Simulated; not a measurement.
# AlN (P6_3mc): V_Al, q = 0, part 2 of 2

Aim: the structure, spin and electronic states of V_Al in AlN (P6_3mc) with charge 0. The model is a cell of 72 host atoms with 1 Al taken out.

Plane-wave PAW DFT, r2SCAN; relaxation and single points of a defect supercell.

So far: Set-up; Relaxing the atoms, r2SCAN.

### Step 2. Relaxing the atoms, r2SCAN (continued)

Level of this step: plane-wave PAW DFT, r2SCAN; relaxation of all atoms of a defect supercell; PAW set soft_1.

Step by step:

| step | energy less that of the first step (eV) | largest force component (eV/Å) |
| --- | --- | --- |
| 1 | 0.0000 | 2.3529 |
| 2 | -1.9180 | 1.1975 |
| 3 | -2.5804 | 0.1670 |
| 4 | -2.5671 | 0.2861 |
| 5 | -2.5867 | 0.1444 |
| 6 | -2.5901 | 0.0122 |
| 7 | -2.5901 | 0.0120 |

Relaxation step 4 was tried and not accepted.

The atoms that moved most (Å, from the sites as typed, ahead of the random displacement, the mean shift of all atoms taken out):

| atom | dx | dy | dz | length |
| --- | --- | --- | --- | --- |
| N42 | 0.000 | 0.247 | -0.082 | 0.260 |
| N11 | -0.153 | -0.091 | -0.050 | 0.184 |
| N34 | 0.146 | -0.089 | -0.051 | 0.178 |
| N39 | 0.001 | -0.006 | 0.160 | 0.160 |
| Al41 | -0.047 | 0.008 | 0.031 | 0.057 |
| Al40 | 0.002 | -0.001 | -0.057 | 0.057 |
| Al65 | 0.046 | 0.016 | 0.028 | 0.056 |
| Al26 | -0.020 | -0.017 | 0.021 | 0.033 |

The largest force component ends at 0.0120 eV/Å, within the tolerance of 0.02 eV/Å. The energy fell by 2.59 eV, counted from the randomly displaced start.

Neighbours of the ideal centre at the end:

| atom | distance (Å) |
| --- | --- |
| N39 | 2.063 |
| N34 | 2.065 |
| N11 | 2.074 |
| N42 | 2.144 |
| Al44 | 3.065 |
| Al36 | 3.066 |
| Al13 | 3.066 |
| Al9 | 3.068 |
| Al33 | 3.071 |
| N35 | 3.089 |
| Al40 | 3.109 |
| Al57 | 3.109 |
| Al26 | 3.113 |
| Al10 | 3.114 |
| Al2 | 3.116 |

### Step 3. Levels and charges at this geometry

The relaxed structure is kept and the sampling changed to a 2×2×2 shifted mesh. This run also reports how far each state near the gap is spread, and the spin density at the nuclei.

The sampling is now a 2×2×2 shifted mesh.

q0_M1.point/input.yaml reads:

```yaml
crystal:
  checkpoint: "../q0_M1.relax.run"
  host: checkpoint
basis:
  ecutwfc: 500
  xc_grid: 2
hamiltonian:
  xc: r2scan
  pseudopotentials: { kind: paw, paw: { folder: soft_1 } }
kpoints:
  mp_grid: { grid: [2, 2, 2], shift: [0.5, 0.5, 0.5] }
magnetization:
  spin_polarized: true
  initial_magnetization: 1
  spin_locking: { lock_magnetization: hard }
scf:
  occupations: { method: fermi_dirac, width: 0.01 }
  max_iter: 100
output:
  forces: true
  eigenvalues: true
  charged_corrections:
    epsilon: [4.49, 4.49, 4.72]
    static_epsilon: [8.15, 8.15, 9.65]
    defect_position: [0.444444, 0.555556, 0.499602]
  eigenstates: { localisation: true }
  populations: true
  efg: {}
checkpoint:
  read: "../q0_M1.relax.run"
  write: "../q0_M1.point.run"
  compress: false
  write_wavefunctions: false
  write_every: 100000
```

Started as:

```console
> dft run input.yaml --threads 4 --pin off --max-ram 15073MiB --backend cpu --events-out ev --progress --plain --runs-dir out
```

Numbers of over 12 decimals in the logs are rounded to 6 here.

What it wrote:

```text
[...]
crystal.checkpoint: the structure is that of <dir>, a `relax` run, at its step 7: its result, under r2scan at a charge of 0 e; 71 atoms read, 0 with a starting moment; crystal.structure_sha256 for this input is
[...]
Crystal: 71 atoms, lattice volume = 748.907 Å³
Basis set: ecut = 500 eV, 18913 PW (Γ), exchange–correlation on 144×144×150 points (8 copies of the dense FFT grid, shifted against one another)
Bands: 214, of which v1, the nominal top of the filled ones, is band 143 counted from 1 (142 counted from 0)
Symmetry: 1 space group operations
[...]
k-points: 4 of 8 (time reversal used)
[...]
Stability of the state it starts from, as read at its close in the collinear treatment: not read, because the mixer in use, unlike msr1, does not test its closes by its own steps (another_mixer); its run was given moments
Starting moments: Σ|m| = 1 μB on 71 of 71 sites; this step starts from the density that it was given
[...]
SCF iter  12: F=-32875.402275 eV  HF=-32875.402275 eV  |F-HF|=1.54e-8  |Δ(HF+E_count)|=   7.42e-8  Δρ=1.75e-6 (↑1.61e-6 ↓1.75e-6)  dr2=3.53e-8  dr2_τ=6.35e-10  dr2_m=2.28e-9  M=1.000 μB ∫|m|=3.144 μB  ethr=3.51e-11  ⟨swp⟩=7.1  Hψ=6054  notcnv=0
SCF 1 converged in 12 iterations: F = -32875.402275 eV  dr2 = 3.53e-8
[...]
this state was not tested for a lower state beside it, because the mixer in use, unlike msr1, does not test its closes by its own steps (another_mixer; see scf.mixing.algorithm and scf.lower_state_search)
SCF converged after 12 iterations
Magnetization: 1.0000 μB (143.0000 up, 142.0000 down)
Absolute magnetization: 3.1503 μB (∫|ρ↑−ρ↓|, with the PAW one-centre terms)
[...]
Per-site moments (μB) at R_I (Å): [(-1.692133446377869e-5, 0.777019), (-0.00274135, 0.762003), (-0.000151254, 0.774690), [... 68 left out ...]
Free energy (F): -32875.402275 eV
[...]
Internal energy: -32875.402275 eV  (E = F + TS)
E sigma→0 (E₀):  -32875.402275 eV
Fermi energy:    7.549079 (↑ 7.293044, ↓ 7.549079) eV
[...]
--- Forces (eV/Å), atoms counted from 1 ---
  atom   1  Al     0.02489737    -0.01800869    -0.02885429
  atom   2  Al     0.06424696    -0.00352183     0.04060722
  [... 6 atoms left out ...]
  atom   9  Al     0.01812875    -0.01156768    -0.05235572
  [... 1 atom left out ...]
  atom  11  N      0.00449927    -0.00350476     0.00027205
  [... 1 atom left out ...]
  atom  13  Al     0.04098363    -0.00082733     0.00797568
  [... 19 atoms left out ...]
  atom  33  Al     0.02723248    -0.01589463    -0.03349247
  atom  34  N      0.06374990    -0.03771329     0.02499505
  atom  35  N     -0.04023514     0.01704256     0.01695270
  atom  36  Al     0.01403613    -0.00356864    -0.02551225
  [... 2 atoms left out ...]
  atom  39  N     -0.01795481     0.01102368     0.06370217
  [... 2 atoms left out ...]
  atom  42  N     -0.01356314    -0.00400868    -0.03951461
  [... 1 atom left out ...]
  atom  44  Al     0.02423814    -0.03455790    -0.01672358
  [... 27 atoms left out ...]
  max |Σ_I F_I| component: 2.09e-2 eV/Å
--- PAW observables at the nuclei: V_zz in 10²¹ V/m², potentials from the cell's mean, atoms counted from 1 ---
  [... 16 lines on atoms farther from the defect left out ...]
  atom   9  Al V_zz =    -0.686255   η = 0.6319   by run symmetry: allowed
            electrostatic potential = -1230.643384 V   contact ρ = 10108.187352 e/Å³   contact ρ_s (e/Å³): all electrons -0.115545, valence -0.112047
  [... 2 lines on atoms farther from the defect left out ...]
  atom  11  N  V_zz =    +7.661662   η = 0.0447   by run symmetry: allowed
[...]
atom  13  Al V_zz =    +1.284548   η = 0.6896   by run symmetry: allowed
[...]
atom  33  Al V_zz =    -0.736920   η = 0.5717   by run symmetry: allowed
[...]
atom  34  N  V_zz =    +7.863295   η = 0.0404   by run symmetry: allowed
[...]
atom  35  N  V_zz =    +0.189178   η = 0.1301   by run symmetry: allowed
[...]
atom  36  Al V_zz =    +1.234797   η = 0.7924   by run symmetry: allowed
[...]
atom  39  N  V_zz =    +6.319251   η = 0.0078   by run symmetry: allowed
[...]
atom  42  N  V_zz =   +10.509451   η = 0.0310   by run symmetry: allowed
[...]
atom  44  Al V_zz =    +1.114351   η = 0.7167   by run symmetry: allowed
[...]
--- Band table (eV; the first three rows and the last of 8) ---
[...]
[... further k-points left out ...]
--- Löwdin populations: 71 sites ---
  site symbol       q [e]    m [muB]
     0     Al      1.8634    -0.0003
     1     Al      1.8611    -0.0197
  [... 6 atoms left out ...]
     8     Al      1.8603    -0.0123
  [... 1 atom left out ...]
    10      N      5.8349     0.6380
  [... 1 atom left out ...]
    12     Al      1.8618    -0.0178
  [... 19 atoms left out ...]
    32     Al      1.8607    -0.0125
    33      N      5.8265     0.6540
    34      N      6.0655    -0.0012
    35     Al      1.8620    -0.0176
  [... 2 atoms left out ...]
    38      N      5.8784     0.5289
  [... 2 atoms left out ...]
    41      N      5.7281    -0.8664
  [... 1 atom left out ...]
    43     Al      1.8619    -0.0107
  [... 27 atoms left out ...]
  spilling = 0.008413 (of n_electrons = 285.000000)
```

It took 2.8 min on 4 threads of Arm Neoverse V2, shared host; peak memory 4.5 GiB.

Under r2SCAN at a 2×2×2 shifted mesh the largest force component on this structure is 0.07 eV/Å.

States next to the filling edge at the first k-point, on the run's own zero (eigenstates.tsv). The participation number counts the atoms that a state is spread over, of 71; bands count from 0.

| spin | band | energy (eV) | occupation | participation | largest share on | share |
| --- | --- | --- | --- | --- | --- | --- |
| down | 136 | 6.095 | 1.00 | 40.0 | N11 | 0.06 |
| down | 137 | 6.212 | 1.00 | 40.5 | N34 | 0.04 |
| down | 138 | 6.232 | 1.00 | 40.9 | N16 | 0.04 |
| down | 139 | 6.285 | 1.00 | 37.4 | N28 | 0.05 |
| down | 140 | 6.378 | 1.00 | 42.4 | N11 | 0.04 |
| down | 141 | 7.128 | 1.00 | 7.2 | N39 | 0.23 |
| down | 142 | 7.924 | 0.00 | 5.4 | N39 | 0.29 |
| down | 143 | 8.145 | 0.00 | 4.9 | N34 | 0.35 |
| down | 144 | 12.665 | 0.00 | 67.2 | Al18 | 0.02 |
| down | 145 | 12.727 | 0.00 | 63.6 | Al29 | 0.03 |
| down | 146 | 12.848 | 0.00 | 66.1 | N71 | 0.02 |
| up | 137 | 6.091 | 1.00 | 35.9 | N34 | 0.07 |
| up | 138 | 6.146 | 1.00 | 26.3 | N11 | 0.13 |
| up | 139 | 6.240 | 1.00 | 41.5 | N34 | 0.05 |
| up | 140 | 6.284 | 1.00 | 38.8 | N12 | 0.05 |
| up | 141 | 6.349 | 1.00 | 36.6 | N11 | 0.06 |
| up | 142 | 6.483 | 1.00 | 12.3 | N39 | 0.24 |
| up | 143 | 8.079 | 0.00 | 2.1 | N42 | 0.69 |
| up | 144 | 12.665 | 0.00 | 66.0 | Al18 | 0.03 |
| up | 145 | 12.722 | 0.00 | 62.4 | Al29 | 0.03 |
| up | 146 | 12.840 | 0.00 | 65.8 | N4 | 0.02 |
| up | 147 | 12.902 | 0.00 | 60.5 | Al18 | 0.03 |

Under r2SCAN at the first k-point of a 2×2×2 shifted mesh, the highest filled state is spin down, spread over 7 of 71 atoms, and the lowest empty one, 0.80 eV above it, is spin down, spread over 5 of 71 atoms.

Löwdin populations of the atoms near the centre, and their excess over far atoms of the same element, which can also hold differences between inequivalent host sites (the log counts sites from 0):

| atom | distance from the centre (Å) | electrons | excess |
| --- | --- | --- | --- |
| N39 | 2.06 | 5.878 | -0.187 |
| N34 | 2.06 | 5.827 | -0.239 |
| N11 | 2.07 | 5.835 | -0.230 |
| N42 | 2.14 | 5.728 | -0.337 |
| Al44 | 3.07 | 1.862 | -0.001 |
| Al36 | 3.07 | 1.862 | -0.001 |
| Al13 | 3.07 | 1.862 | -0.001 |
| Al9 | 3.07 | 1.860 | -0.002 |

The largest moments in the atoms' spheres: N42 -0.57, N34 0.44, N11 0.43, N39 0.36, N58 0.06, N46 0.03 μB.

From the caveats of place-levels on the r2SCAN run of this state at a 2×2×2 shifted mesh, each cut to its opening words:

- charge 0 (1 μB): flagged: stability check not made

### Step 4. Summary of results

```
charge                                                                 : 0
total moment                                                           : 1.00 μB, locked in the input
energy over the lowest state of this charge, uncorrected               : 0.12 eV
energy gained in the first finished relaxation of this state as set up : 2.59 eV, from the randomly displaced start
largest displacement from the ideal sites                              : 0.26 Å
atoms nearest to the centre                                            : N 2.06, N 2.06, N 2.07, N 2.14, Al 3.07, Al 3.07, Al 3.07, Al 3.07, Al 3.07, N 3.09, Al 3.11, Al 3.11, Al 3.11, Al 3.11 Å
highest filled state at the first k-point                              : spin down, spread over 7 of 71 atoms
lowest empty state at the first k-point                                : 0.80 eV above it, spin down, spread over 5 of 71 atoms
largest moment in an atom's sphere                                     : -0.57 μB on N42
```

With three holes on this vacancy, spin 3/2 (3 μB) is the likely ground state, so this state at a lower moment may be an excited one. place-levels (r2SCAN) holds charge 0 at 3 μB (lowest) and 1 μB (0.12 eV over the lowest), and puts (+1/0) at 0.30 eV and (0/−1) at 1.44 eV above the valence top, with a gap of 4.88 eV. At charge 0 the cell relaxes by 2.59 eV from its start (a figure that depends in part on that start) in its first finished relaxation; after the last one (r2SCAN) atoms stand up to 0.26 Å from the ideal sites; at the first k-point the highest filled state is spread over 7 of 71 atoms and the lowest empty one lies 0.80 eV above it. Another run of this charge, with another spin or start, lies 0.12 eV lower under r2SCAN at a 2×2×2 shifted mesh, a margin that sampling or further relaxation can turn. The energy fell by 2.590 eV from the randomly displaced start; against the sites as typed, N42 ends farthest off, by 0.26 Å, once the mean shift is taken out. Limits: r2SCAN makes the gap too small and tends to spread out bound carriers.

[Logs are printed without paths, hosts, clocks, repeated set-up lines and the standing remarks that a program may print on its own settings, such as how far it seeks lower states.]

[Hosts, paths, dates, database ids (printed as entryN), source tags and the programs' standing remarks are cut or masked in the printed files.]

[A defect's name tells the site on which it was built; relaxed atoms can leave that site.]

[For some hosts the program warned that the k-mesh of the response run may be too coarse for force constants and the static dielectric constant; such warnings are not shown here.]
